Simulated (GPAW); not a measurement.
**GeAs (P-1): changed settings of a GW run in GPAW**

A base run on GeAs (P-1), then changed inputs.

Main program and level: GPAW 26.7.0; LDA and many-body steps on it, plane waves.

**1. The starting structure**

The cell holds 12 atoms: 6 Ge and 6 As. Its edges and angles: a = 3.788 Å, b = 8.468 Å, c = 9.823 Å, α = 75.1°, β = 90.0°, γ = 77.1°.

As a file:

```xyz
12
Lattice="3.7876 0.0000 0.0000 1.8880 8.2553 0.0000 0.0044 2.5854 9.4767" Properties=species:S:1:pos:R:3 pbc="T T T"
Ge    1.8918    4.5005    1.9816
Ge    3.7882    6.3402    7.4951
Ge    1.8889    2.3683    0.7660
Ge    3.7911    8.4724    8.7107
Ge    3.7861    2.1731    3.8799
Ge    1.8939    8.6676    5.5969
As    3.7852    6.0374    1.6823
As    1.8948    4.8033    7.7944
As    3.7813    1.0694    1.6525
As    1.8988    9.7713    7.8242
As    1.8926    3.7020    4.2930
As    3.7874    7.1387    5.1837
```

The cell and positions are those that the Materials Project relaxed with its own functionals (PBE, PBE+U or r2SCAN), kept fixed.

**2. Base**

This step: GPAW 26.7.0; G0W0 on LDA, plane waves, PAW.

G0W0 replaces the xc potential by the self-energy, built once from these orbitals. Only a window of levels is corrected, while the sums run over the empty bands that the input names.

run.py reads:

```python
import json
import numpy as np
from gpaw.mpi import world
from gpaw.response.g0w0 import G0W0

gw = G0W0('full.gpw',
    filename='gw',
    kpts=[0, 3],
    bands=(25, 29),
    ecut=30,
    nbands=110,
    integrate_gamma='WS',
    ppa=True)
gw.calculate()
res = {mode: {k: v for k, v in r.items() if k != 'sigma_eskwn'}
       for mode, r in gw.all_results.items()}

if world.rank == 0:
    with open('result.json', 'w') as f:
        json.dump(res, f, default=lambda x: x.tolist())
```

Command:

```sh
> mpirun -n 4 gpaw python run.py
```

Numbers of over 12 decimals in the logs are rounded to 6 here.

The program printed:

```text
Using integrator: PointIntegrator
FrequencyGridDescriptor(from 0.000+0.000j to 0.000+27.211j eV, 2 points)
Nonperiodic BCs:  [False False False]
Using integrator: PointIntegrator
FrequencyGridDescriptor(from 0.000+0.000j to 0.000+27.211j eV, 2 points)
Nonperiodic BCs:  [False False False]
  ___  _ _ _
 |   || | | |
 | | || | | |
 |__ ||_____|
 |___|

BZ k-points: Symmetries present (total): 2

  [... matrices ...]
16 k-points: 4 x 2 x 2 Monkhorst-Pack grid + [1/8,1/4,1/4]
12 k-points in the irreducible part of the Brillouin zone
       k-points in crystal coordinates                weights
   0:     0.00000000    0.00000000    0.00000000          1/16
   1:     0.00000000    0.00000000    0.50000000          1/16
   2:     0.00000000    0.50000000    0.00000000          1/16
   3:     0.00000000    0.50000000    0.50000000          1/16
   4:     0.25000000    0.00000000    0.00000000          2/16
   5:     0.25000000    0.00000000    0.50000000          2/16
   6:     0.25000000    0.50000000    0.00000000          2/16
   7:     0.25000000    0.50000000    0.50000000          2/16
   8:     0.50000000    0.00000000    0.00000000          1/16
   9:     0.50000000    0.00000000    0.50000000          1/16
          ...
  11:     0.50000000    0.50000000    0.50000000          1/16

Distributing spins, k-points and bands (1 x 2 x 4) over 4 processes
Number of blocks: 1

Quasi particle states:
k-points (IBZ indices): [0, 3]
Band range: (25, 29)
  [... matrices ...]
Computational parameters:
Plane wave cut-off: 30 eV
Number of bands: 110
Coulomb cutoff: None
Broadening: 0.1 eV

fxc modes: GW
Kernel: RPA
Using Godby-Needs plasmon-pole approximation:
  Fitting energy: i*E0, E0 = 1.000 Hartree
Summing all q:

Calculating screened Coulomb potential
No Coulomb truncation
FrequencyGridDescriptor(from 0.000+0.000j to 0.000+27.211j eV, 2 points)
Removing empty qpoint cache files...

Calculating chi0 body with:
    Ground state adapter containing:
    Number of spins: 1
    Number of kpoints: 16
    Number of irreducible kpoints: 12
    Number of completely occupied states: 27
    Number of partially occupied states: 27
    Occupied states memory: 16.957397 M / cpu

    Linear response parametrization:
    q_c: [0.0, 0.0, 0.0]
    Number of frequency points: 2
    Planewave cutoff: 30.0
    Number of bands: 110
    Number of planewaves: 117
    Broadening (eta): 1e-06
    comm.size: 4
    kncomm.size: 4
    blockcomm.size: 1

    Memory estimate of potentially large arrays:
        chi0_wGG: 0.417755 M / cpu
Integrating chi0 body.

Symmetries of q_c:
    Direct symmetries (Uq -> q): 2
    Indirect symmetries (TUq -> q): 0
In total 2 allowed symmetries.

  [... matrices ...]
12 groups of equivalent kpoints. 25.0% reduction.

Integral kind: response function
Integrating chi0 head and wings.

Symmetries of q_c:
    Direct symmetries (Uq -> q): 2
    Indirect symmetries (TUq -> q): 0
In total 2 allowed symmetries.

  [... matrices ...]
12 groups of equivalent kpoints. 25.0% reduction.

Integral kind: response function wings

Calculating chi0 body with:
    Ground state adapter containing:
    Number of spins: 1
    Number of kpoints: 16
    Number of irreducible kpoints: 12
    Number of completely occupied states: 27
    Number of partially occupied states: 27
    Occupied states memory: 16.957397 M / cpu

    Linear response parametrization:
[... the further q-points ...]

Results:
f:      Occupation numbers
eps:     KS-eigenvalues [eV]
vxc:     KS vxc [eV]
exx:     Exact exchange [eV]
sigma:   Self-energies [eV]
dsigma:  Self-energy derivatives
Z:       Renormalization factors
qp:      QP-energies [eV]

k-point 0 (0): (0.000, 0.000, 0.000)                GW
band       f     eps     vxc     exx   sigma  dsigma       Z      qp
                                                                   GW
  25   1.000   3.520 -14.604 -15.967   2.197  -0.270   0.787   4.177
  26   1.000   3.671 -14.650 -16.009   2.221  -0.269   0.788   4.350
  27   0.000   5.495 -12.722  -8.829  -2.585  -0.253   0.798   6.539
  28   0.000   5.901 -12.952  -8.772  -2.796  -0.253   0.798   7.006

k-point 1 (3): (0.000, 0.500, 0.500)                GW
band       f     eps     vxc     exx   sigma  dsigma       Z      qp
                                                                   GW
  25   1.000   4.292 -14.186 -15.108   1.801  -0.272   0.786   4.983
  26   1.000   4.704 -14.437 -14.908   1.467  -0.265   0.791   5.492
  27   0.000   5.142 -13.980  -9.938  -2.511  -0.249   0.801   6.368
  28   0.000   5.424 -13.939  -9.959  -2.463  -0.256   0.796   6.630
```

The job ended after 74 s (4 MPI ranks of Arm Neoverse V1, shared host; peak memory 2.4 GiB).

This step gave:

```
G0W0 gap on the points computed              : 0.8760 eV
least direct G0W0 gap on the computed points : 0.8760 eV
Z at the valence top                         : 0.7905
Z at the conduction bottom                   : 0.8005
starting gap on the mesh                     : 0.4377 eV
k of the valence top                         : 0, 0.5, 0.5
k of the conduction bottom                   : 0, 0.5, 0.5
```

The gap on the mesh goes from 0.44 eV to 0.88 eV, a correction of +0.44 eV.

**3. Treatment of q = 0**

run.py, as its differences from that of step 2:

```diff
@@ -9,5 +9,5 @@
     bands=(25, 29),
-    ecut=30,
-    nbands=110,
-    integrate_gamma='WS',
+    ecut=40,
+    nbands=170,
+    integrate_gamma='1BZ',
     ppa=True)
```

Command:

```sh
> mpirun -n 4 gpaw python run.py
```

The program printed:

```text
Using integrator: PointIntegrator
FrequencyGridDescriptor(from 0.000+0.000j to 0.000+27.211j eV, 2 points)
Nonperiodic BCs:  [False False False]
Using integrator: PointIntegrator
FrequencyGridDescriptor(from 0.000+0.000j to 0.000+27.211j eV, 2 points)
Nonperiodic BCs:  [False False False]
  ___  _ _ _
 |   || | | |
 | | || | | |
 |__ ||_____|
 |___|

BZ k-points: Symmetries present (total): 2

  [... matrices ...]
16 k-points: 4 x 2 x 2 Monkhorst-Pack grid + [1/8,1/4,1/4]
12 k-points in the irreducible part of the Brillouin zone
       k-points in crystal coordinates                weights
   0:     0.00000000    0.00000000    0.00000000          1/16
   1:     0.00000000    0.00000000    0.50000000          1/16
   2:     0.00000000    0.50000000    0.00000000          1/16
[...]
9:     0.50000000    0.00000000    0.50000000          1/16
          ...
  11:     0.50000000    0.50000000    0.50000000          1/16

Distributing spins, k-points and bands (1 x 2 x 4) over 4 processes
Number of blocks: 1

Quasi particle states:
k-points (IBZ indices): [0, 3]
Band range: (25, 29)
  [... matrices ...]
Computational parameters:
Plane wave cut-off: 40 eV
Number of bands: 170
Coulomb cutoff: None
Broadening: 0.1 eV

fxc modes: GW
Kernel: RPA
Using Godby-Needs plasmon-pole approximation:
  Fitting energy: i*E0, E0 = 1.000 Hartree
Summing all q:

Calculating screened Coulomb potential
No Coulomb truncation
FrequencyGridDescriptor(from 0.000+0.000j to 0.000+27.211j eV, 2 points)
Removing empty qpoint cache files...

Calculating chi0 body with:
    Ground state adapter containing:
    Number of spins: 1
    Number of kpoints: 16
    Number of irreducible kpoints: 12
    Number of completely occupied states: 27
    Number of partially occupied states: 27
[...]
Number of frequency points: 2
    Planewave cutoff: 40.0
    Number of bands: 170
    Number of planewaves: 169
    Broadening (eta): 1e-06
    comm.size: 4
    kncomm.size: 4
    blockcomm.size: 1

    Memory estimate of potentially large arrays:
        chi0_wGG: 0.871613 M / cpu
Integrating chi0 body.

Symmetries of q_c:
    Direct symmetries (Uq -> q): 2
    Indirect symmetries (TUq -> q): 0
In total 2 allowed symmetries.

  [... matrices ...]
12 groups of equivalent kpoints. 25.0% reduction.

Integral kind: response function
Integrating chi0 head and wings.

Symmetries of q_c:
    Direct symmetries (Uq -> q): 2
    Indirect symmetries (TUq -> q): 0
In total 2 allowed symmetries.

  [... matrices ...]
12 groups of equivalent kpoints. 25.0% reduction.

Integral kind: response function wings

Calculating chi0 body with:
    Ground state adapter containing:
    Number of spins: 1
    Number of kpoints: 16
    Number of irreducible kpoints: 12
    Number of completely occupied states: 27
    Number of partially occupied states: 27
    Occupied states memory: 16.957397 M / cpu

    Linear response parametrization:
[... the further q-points ...]

Results:
f:      Occupation numbers
eps:     KS-eigenvalues [eV]
vxc:     KS vxc [eV]
exx:     Exact exchange [eV]
sigma:   Self-energies [eV]
dsigma:  Self-energy derivatives
Z:       Renormalization factors
qp:      QP-energies [eV]

k-point 0 (0): (0.000, 0.000, 0.000)                GW
band       f     eps     vxc     exx   sigma  dsigma       Z      qp
                                                                   GW
  25   1.000   3.520 -14.604 -15.967   1.980  -0.283   0.779   4.001
  26   1.000   3.671 -14.650 -16.009   1.998  -0.282   0.780   4.169
  27   0.000   5.495 -12.722  -8.829  -2.914  -0.267   0.790   6.269
[...]
k-point 1 (3): (0.000, 0.500, 0.500)                GW
band       f     eps     vxc     exx   sigma  dsigma       Z      qp
                                                                   GW
[...]
27   0.000   5.142 -13.980  -9.938  -2.805  -0.263   0.792   6.121
  28   0.000   5.424 -13.939  -9.959  -2.788  -0.271   0.787   6.361
```

Elapsed: 6.5 min, on 4 MPI ranks; peak memory 2.4 GiB.

Numbers from this step:

```yaml
g0w0_gap_on_the_points_computed: 0.8508 eV
least_direct_g0w0_gap_on_the_computed_points: 0.8508 eV
z_at_the_valence_top: 0.7820
z_at_the_conduction_bottom: 0.7919
starting_gap_on_the_mesh: 0.4377 eV
k_of_the_valence_top: 0, 0.5, 0.5
k_of_the_conduction_bottom: 0, 0.5, 0.5
```

Against G0W0 in GPAW (4×2×2 mesh, 110 bands, screening to 30 eV, Godby-Needs plasmon pole), the gap moves by −0.025 eV.

**4. No empty band in the sums**

run.py, as its differences from that of step 3:

```diff
@@ -10,4 +10,4 @@
     ecut=40,
-    nbands=170,
-    integrate_gamma='1BZ',
+    nbands=27,
+    integrate_gamma='WS',
     ppa=True)
```

Command:

```sh
> mpirun -n 4 gpaw python run.py
```

The program printed:

```text
Using integrator: PointIntegrator
FrequencyGridDescriptor(from 0.000+0.000j to 0.000+27.211j eV, 2 points)
Nonperiodic BCs:  [False False False]
Using integrator: PointIntegrator
FrequencyGridDescriptor(from 0.000+0.000j to 0.000+27.211j eV, 2 points)
Nonperiodic BCs:  [False False False]
  ___  _ _ _
 |   || | | |
 | | || | | |
 |__ ||_____|
 |___|

BZ k-points: Symmetries present (total): 2

  [... matrices ...]
16 k-points: 4 x 2 x 2 Monkhorst-Pack grid + [1/8,1/4,1/4]
12 k-points in the irreducible part of the Brillouin zone
       k-points in crystal coordinates                weights
   0:     0.00000000    0.00000000    0.00000000          1/16
   1:     0.00000000    0.00000000    0.50000000          1/16
   2:     0.00000000    0.50000000    0.00000000          1/16
[...]
9:     0.50000000    0.00000000    0.50000000          1/16
          ...
  11:     0.50000000    0.50000000    0.50000000          1/16

Distributing spins, k-points and bands (1 x 2 x 4) over 4 processes
Number of blocks: 1

Quasi particle states:
k-points (IBZ indices): [0, 3]
Band range: (25, 29)
  [... matrices ...]
Computational parameters:
Plane wave cut-off: 40 eV
Number of bands: 27
Coulomb cutoff: None
Broadening: 0.1 eV

fxc modes: GW
Kernel: RPA
Using Godby-Needs plasmon-pole approximation:
  Fitting energy: i*E0, E0 = 1.000 Hartree
Summing all q:

Calculating screened Coulomb potential
No Coulomb truncation
FrequencyGridDescriptor(from 0.000+0.000j to 0.000+27.211j eV, 2 points)
Removing empty qpoint cache files...

Calculating chi0 body with:
    Ground state adapter containing:
    Number of spins: 1
    Number of kpoints: 16
    Number of irreducible kpoints: 12
    Number of completely occupied states: 27
    Number of partially occupied states: 27
[...]
Number of frequency points: 2
    Planewave cutoff: 40.0
    Number of bands: 27
    Number of planewaves: 169
    Broadening (eta): 1e-06
    comm.size: 4
    kncomm.size: 4
    blockcomm.size: 1

    Memory estimate of potentially large arrays:
        chi0_wGG: 0.871613 M / cpu
Integrating chi0 body.

Symmetries of q_c:
    Direct symmetries (Uq -> q): 2
    Indirect symmetries (TUq -> q): 0
In total 2 allowed symmetries.

  [... matrices ...]
12 groups of equivalent kpoints. 25.0% reduction.

Integral kind: response function
Integrating chi0 head and wings.

Symmetries of q_c:
    Direct symmetries (Uq -> q): 2
    Indirect symmetries (TUq -> q): 0
In total 2 allowed symmetries.

  [... matrices ...]
12 groups of equivalent kpoints. 25.0% reduction.

Integral kind: response function wings

Calculating chi0 body with:
    Ground state adapter containing:
    Number of spins: 1
    Number of kpoints: 16
    Number of irreducible kpoints: 12
    Number of completely occupied states: 27
    Number of partially occupied states: 27
    Occupied states memory: 16.957397 M / cpu

    Linear response parametrization:
[... the further q-points ...]

Results:
f:      Occupation numbers
eps:     KS-eigenvalues [eV]
vxc:     KS vxc [eV]
exx:     Exact exchange [eV]
sigma:   Self-energies [eV]
dsigma:  Self-energy derivatives
Z:       Renormalization factors
qp:      QP-energies [eV]

k-point 0 (0): (0.000, 0.000, 0.000)                GW
band       f     eps     vxc     exx   sigma  dsigma       Z      qp
                                                                   GW
  25   1.000   3.520 -14.604 -15.967     nan     nan     nan     nan
  26   1.000   3.671 -14.650 -16.009     nan     nan     nan     nan
  27   0.000   5.495 -12.722  -8.829     nan     nan     nan     nan
[...]
k-point 1 (3): (0.000, 0.500, 0.500)                GW
band       f     eps     vxc     exx   sigma  dsigma       Z      qp
                                                                   GW
[...]
27   0.000   5.142 -13.980  -9.938     nan     nan     nan     nan
  28   0.000   5.424 -13.939  -9.959     nan     nan     nan     nan
```

Wall time 16 s (4 MPI ranks); peak memory 2.4 GiB.

The run ended normally, though the input holds a fault or crude settings.

The fault put into this input: no empty band in the sums.

**5. The runs together**

Times are wall times on 4 MPI ranks of Arm Neoverse V1, shared host, good to a factor of about two.

```tsv
run	mesh	bands	screening cutoff (eV)	DFT gap (eV)	gap on the mesh (eV)	direct (eV)	time
base	4×2×2	110	30	0.438	0.876	0.876	74 s
treatment of q = 0	4×2×2	170	40	0.438	0.851	0.851	6.5 min
```

**6. What came out**

```
base               : 0.876 eV
treatment of q = 0 : 0.851 eV
known limits       : not at the basis limit; no spin-orbit coupling; coarse k mesh
```

**Reading.** Treatment of q = 0: −0.025 eV against base (keys changed: ecut_chi, nbands and integrate_gamma; the shift is their joint effect). Bands and cutoff are finite, so the gap is not at the basis limit. The miss can reach some tenths of an eV and take either sign; the mesh is an error of its own. These stock PAW sets were not made for GW; the filled d or f shell of As and Ge lies in the frozen core, which bears on start and correction. In the G0W0 runs levels were corrected at 2 k points alone, so a gap called «on the mesh» is the least over those, and an edge elsewhere would be missed. The 4×2×2 mesh is coarse for this cell, which bears on the long-range parts of exchange and screening. The many-body steps are scalar-relativistic: spin-orbit coupling is not in them.

[Paths, hosts, dates, memory and timing lines, banners, echoed tables and standing remarks are left out of the program output.]

[Logs are printed without paths, hosts, clocks, repeated set-up lines and the standing remarks that a program may print on its own settings, such as how far it seeks lower states.]

[Runs of the session that timed out or met a known fault of the program may be left out.]

[Hosts, paths, dates, database ids (printed as entryN), source tags and the programs' standing remarks are cut or masked in the printed files.]
